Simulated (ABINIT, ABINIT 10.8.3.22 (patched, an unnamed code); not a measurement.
# LaAlH6 (R-3m): G0W0 on several meshes in ABINIT

How does the mesh move the gap of LaAlH6 (R-3m)?

Method: PBEsol and many-body steps on it, plane waves, in ABINIT 10.8.3.22 (patched build).

Most raw output is cut from this account.

### Step 1. The starting structure

Symmetry: R-3m, No. 166, trigonal system. The conventional cell has a = 6.516 Å, b = 6.516 Å, c = 6.291 Å, α = 90.00°, β = 90.00°, γ = 120.00°. Nearest to La lie 12 H at 2.44 Å. Nearest to Al lie 6 H at 1.72 Å. H has 1 Al at 1.72 Å and 5 H at 2.29 to 2.44 Å and 2 La at 2.44 Å nearest. Farther neighbours are not listed.

As a file:

```cif
data_structure
_symmetry_space_group_name_H-M 'P 1'
_symmetry_Int_Tables_number 1
_cell_length_a 4.3071
_cell_length_b 4.3071
_cell_length_c 4.3071
_cell_angle_alpha 98.302
_cell_angle_beta 98.302
_cell_angle_gamma 98.302
_cell_volume 77.11
loop_
_atom_site_label
_atom_site_type_symbol
_atom_site_fract_x
_atom_site_fract_y
_atom_site_fract_z
_atom_site_occupancy
La1 La 0.50000 0.50000 0.50000 1
Al2 Al 0.00000 0.00000 0.00000 1
H3 H 0.93995 0.29182 0.29182 1
H4 H 0.29182 0.93995 0.29182 1
H5 H 0.29182 0.29182 0.93995 1
H6 H 0.06005 0.70818 0.70818 1
H7 H 0.70818 0.06005 0.70818 1
H8 H 0.70818 0.70818 0.06005 1
```

The cell and positions are those that the Materials Project relaxed with its own functionals (PBE, PBE+U or r2SCAN), kept fixed. Spin-orbit coupling is left out unless a step names it.

### Step 2. Empty states on the mesh, 2×2×2 mesh, 147 bands

This step: ABINIT 10.8.3.22 (patched build); DFT, PBEsol, plane waves, norm-conserving pseudopotentials.

The sums over transitions need many empty states on a uniform mesh; this step solves for them.

run.abi

```
acell 3*1.0 Angstrom
rprim 
  3.258000458606 1.881007441796 2.097130288200
  -3.258000458606 1.881007441796 2.097130288200
  -0.000000000000 -3.762014883593 2.097130288200
ntypat 3
znucl 57 13 1
natom 8
typat 1 2 3 3 3 3 3 3
xred 
  0.500000000000 0.500000000000 0.500000000000
  0.000000000000 0.000000000000 0.000000000000
  0.939950120000 0.291822870000 0.291822870000
  0.291822870000 0.939950120000 0.291822870000
  0.291822870000 0.291822870000 0.939950120000
  0.060049880000 0.708177130000 0.708177130000
  0.708177130000 0.060049880000 0.708177130000
  0.708177130000 0.708177130000 0.060049880000
pp_dirpath "pseudos"
pseudos "La.upf, Al.upf, H.upf"
ecut 50
ngkpt 2 2 2
nshiftk 1
shiftk 0 0 0
kptopt 1
chksymbreak 0
iscf -2
irdden 1
istwfk *1
nband 147
nbdbuf 12
tolwfr 1e-09
nstep 60
prtvol 0
indata_prefix "in"
outdata_prefix "out"
tmpdata_prefix "tmp"
```

Command:

```bash
> abinit run.abi > log
```

Wall time 2.9 min (1 MPI rank of Arm Neoverse V1, shared host); peak memory 0.16 GiB.

This step gave:

```yaml
gap: 2.302 eV
k_of_the_valence_top: 0.5, 0, 0
k_of_the_conduction_bottom: 0, 0, 0
least_direct_gap: 3.039 eV
k_points_computed: 4
lowest_point_of_the_top_converged_band_above_the_valence_top: 68.1248 eV
```

On this mesh the gap is 2.302 eV.

The density comes from a self-consistent run that is not shown.

### Step 3. Screening, 2×2×2 mesh, 61 bands, screening to 114.3 eV

The RPA dielectric matrix is built and inverted for each q.

This step: RPA screening on PBEsol, plane waves, norm-conserving pseudopotentials.

run.abi, as its differences from that of step 2:

```diff
@@ -26,10 +26,11 @@
 chksymbreak 0
-iscf -2
-irdden 1
 istwfk *1
-nband 147
-nbdbuf 12
-tolwfr 1e-09
-nstep 60
-prtvol 0
+occopt 1
+irdwfk 1
+optdriver 3
+nband 61
+ecuteps 4.2
+inclvkb 2
+awtr 1
+symchi 1
 indata_prefix "in"
```

Command:

```bash
> abinit run.abi > log
```

Elapsed: 21 s, on 1 MPI rank; peak memory 0.4 GiB.

Numbers from this step:

```
ε∞ with local fields, on this mesh, along the program's q direction : 8.105
the same without local fields                                       : 8.993
plasma frequency                                                    : 18.91 eV
plane waves in the screening matrix                                 : 213
```

Local fields lower ε∞ by 10 %. On a Γ-centred mesh this coarse the value itself is usually too large, while a short band sum pulls it down.

### Step 4. 2×2×2

The self-energy is evaluated for the states that the input lists, and the levels follow from it, in one-shot runs by the linearised quasiparticle equation.

This step: G0W0 on PBEsol, plane waves, norm-conserving pseudopotentials.

run.abi, as its differences from that of step 3:

```diff
@@ -29,8 +29,19 @@
 irdwfk 1
-optdriver 3
+optdriver 4
 nband 61
+gwcalctyp 0
+ecutsigx 50
+symsigma 1
+nkptgw 3
+kptgw 
+  0.5000000000 0.0000000000 0.0000000000
+  0.0000000000 0.0000000000 0.0000000000
+  0.5000000000 0.5000000000 0.0000000000
+bdgw 
+  9 12
+  8 12
+  9 12
 ecuteps 4.2
-inclvkb 2
-awtr 1
-symchi 1
+irdscr 1
+ppmodel 1
 indata_prefix "in"
```

Command:

```bash
> abinit run.abi > log
```

Elapsed: 15 s, on 1 MPI rank; peak memory 0.3 GiB.

This step gave:

```yaml
g0w0_gap_on_the_points_computed: 3.303 eV
starting_gap_on_the_mesh: 2.302 eV
k_of_the_valence_top: 0.5, 0, 0
k_of_the_conduction_bottom: 0.5, 0.5, 0
z_at_the_valence_top: 0.78
z_at_the_conduction_bottom: 0.806
least_direct_g0w0_gap_on_the_computed_points: 3.977 eV
```

The gap on the mesh goes from 2.30 eV to 3.30 eV, a correction of +1.00 eV.

### Step 5. Empty states on the mesh, 4×4×4 mesh, 67 bands

This step: DFT, PBEsol, plane waves, norm-conserving pseudopotentials.

run.abi, as its differences from that of step 4:

```diff
@@ -21,3 +21,3 @@
 ecut 50
-ngkpt 2 2 2
+ngkpt 4 4 4
 nshiftk 1
@@ -26,22 +26,10 @@
 chksymbreak 0
+iscf -2
+irdden 1
 istwfk *1
-occopt 1
-irdwfk 1
-optdriver 4
-nband 61
-gwcalctyp 0
-ecutsigx 50
-symsigma 1
-nkptgw 3
-kptgw 
-  0.5000000000 0.0000000000 0.0000000000
-  0.0000000000 0.0000000000 0.0000000000
-  0.5000000000 0.5000000000 0.0000000000
-bdgw 
-  9 12
-  8 12
-  9 12
-ecuteps 4.2
-irdscr 1
-ppmodel 1
+nband 67
+nbdbuf 6
+tolwfr 1e-09
+nstep 60
+prtvol 0
 indata_prefix "in"
```

Command:

```bash
> abinit run.abi > log
```

The job ended after 3.4 min (1 MPI rank; peak memory 0.19 GiB).

This step gave:

* gap: 2.302 eV
* k of the valence top: 0.5, 0, 0
* k of the conduction bottom: 0, 0, 0
* least direct gap: 2.995 eV
* k points computed: 13
* lowest point of the top converged band, above the valence top: 32.90 eV

On this mesh the gap is 2.302 eV.

### Step 6. Screening, 4×4×4 mesh, 61 bands, screening to 114.3 eV

This step: RPA screening on PBEsol, plane waves, norm-conserving pseudopotentials.

run.abi, as its differences from that of step 5:

```diff
@@ -26,10 +26,11 @@
 chksymbreak 0
-iscf -2
-irdden 1
 istwfk *1
-nband 67
-nbdbuf 6
-tolwfr 1e-09
-nstep 60
-prtvol 0
+occopt 1
+irdwfk 1
+optdriver 3
+nband 61
+ecuteps 4.2
+inclvkb 2
+awtr 1
+symchi 1
 indata_prefix "in"
```

Command:

```bash
> abinit run.abi > log
```

Run time: 3.1 min. Hardware: 1 MPI rank; peak memory 0.87 GiB.

This step gave:

| Quantity | Value |
| --- | --- |
| ε∞ with local fields, on this mesh, along the program's q direction | 6.192 |
| the same without local fields | 6.814 |
| plasma frequency | 18.91 eV |
| plane waves in the screening matrix | 213 |

### Step 7. 4×4×4

This step: G0W0 on PBEsol, plane waves, norm-conserving pseudopotentials.

run.abi, as its differences from that of step 6:

```diff
@@ -29,8 +29,19 @@
 irdwfk 1
-optdriver 3
+optdriver 4
 nband 61
+gwcalctyp 0
+ecutsigx 50
+symsigma 1
+nkptgw 3
+kptgw 
+  0.5000000000 0.0000000000 0.0000000000
+  0.0000000000 0.0000000000 0.0000000000
+  0.5000000000 0.2500000000 0.0000000000
+bdgw 
+  9 12
+  8 12
+  9 12
 ecuteps 4.2
-inclvkb 2
-awtr 1
-symchi 1
+irdscr 1
+ppmodel 1
 indata_prefix "in"
```

Command:

```bash
> abinit run.abi > log
```

It took 76 s on 1 MPI rank; peak memory 0.79 GiB.

This step gave:

| Item | Value |
| --- | --- |
| G0W0 gap on the points computed | 3.445 eV |
| starting gap on the mesh | 2.302 eV |
| k of the valence top | 0.5, 0, 0 |
| k of the conduction bottom | 0, 0, 0 |
| Z at the valence top | 0.78 |
| Z at the conduction bottom | 0.806 |
| least direct G0W0 gap on the computed points | 4.111 eV |

Against G0W0 in ABINIT (2×2×2 mesh, 61 bands, screening to 114.3 eV, Godby-Needs plasmon pole), the gap moves by +0.142 eV.

### Step 8. The runs together

Times are wall times on 1 MPI rank of Arm Neoverse V1, shared host, good to a factor of about two. A run's time includes the screening step that it read.

```
  run   mesh  bands  screening cutoff (eV)  DFT gap (eV)  gap on the mesh (eV)  direct (eV)  ε∞ used     time
2×2×2  2×2×2     61                  114.3         2.302                 3.303        3.977     8.10     36 s
4×4×4  4×4×4     61                  114.3         2.302                 3.445        4.111     6.19  4.4 min
```

### Step 9. Summary of results

```json
{"2×2×2": "3.303 eV", "4×4×4": "3.445 eV", "known limits": "not at the basis limit; no spin-orbit coupling; coarse k mesh"}
```

**Reading.** 4×4×4: +0.142 eV against 2×2×2. Bands and cutoff are finite, so the gap is not at the basis limit. The miss can reach some tenths of an eV and take either sign; the mesh is an error of its own. In the G0W0 runs levels were corrected at 3 k points alone, so a gap called «on the mesh» is the least over those, and an edge elsewhere would be missed. The 2×2×2 mesh is coarse for this cell, which bears on the long-range parts of exchange and screening. The many-body steps are scalar-relativistic: spin-orbit coupling is not in them.

[Paths, hosts, dates, memory and timing lines, banners, echoed tables and standing remarks are left out of the program output.]

[Logs are printed without paths, hosts, clocks, repeated set-up lines and the standing remarks that a program may print on its own settings, such as how far it seeks lower states.]

[Runs of the session that timed out or met a known fault of the program may be left out.]

[Hosts, paths, dates, database ids (printed as entryN), source tags and the programs' standing remarks are cut or masked in the printed files.]

[G0W0 gaps are taken among the corrected bands and points alone; a level outside them can change the order at an edge.]

[Where the unnamed code stands beside ABINIT at settings called matched, ABINIT's density can come from a denser mesh and the files from another edition; pairs whose starting gaps differed by over 0.03 eV were left out, so agreement reads better than it is.]
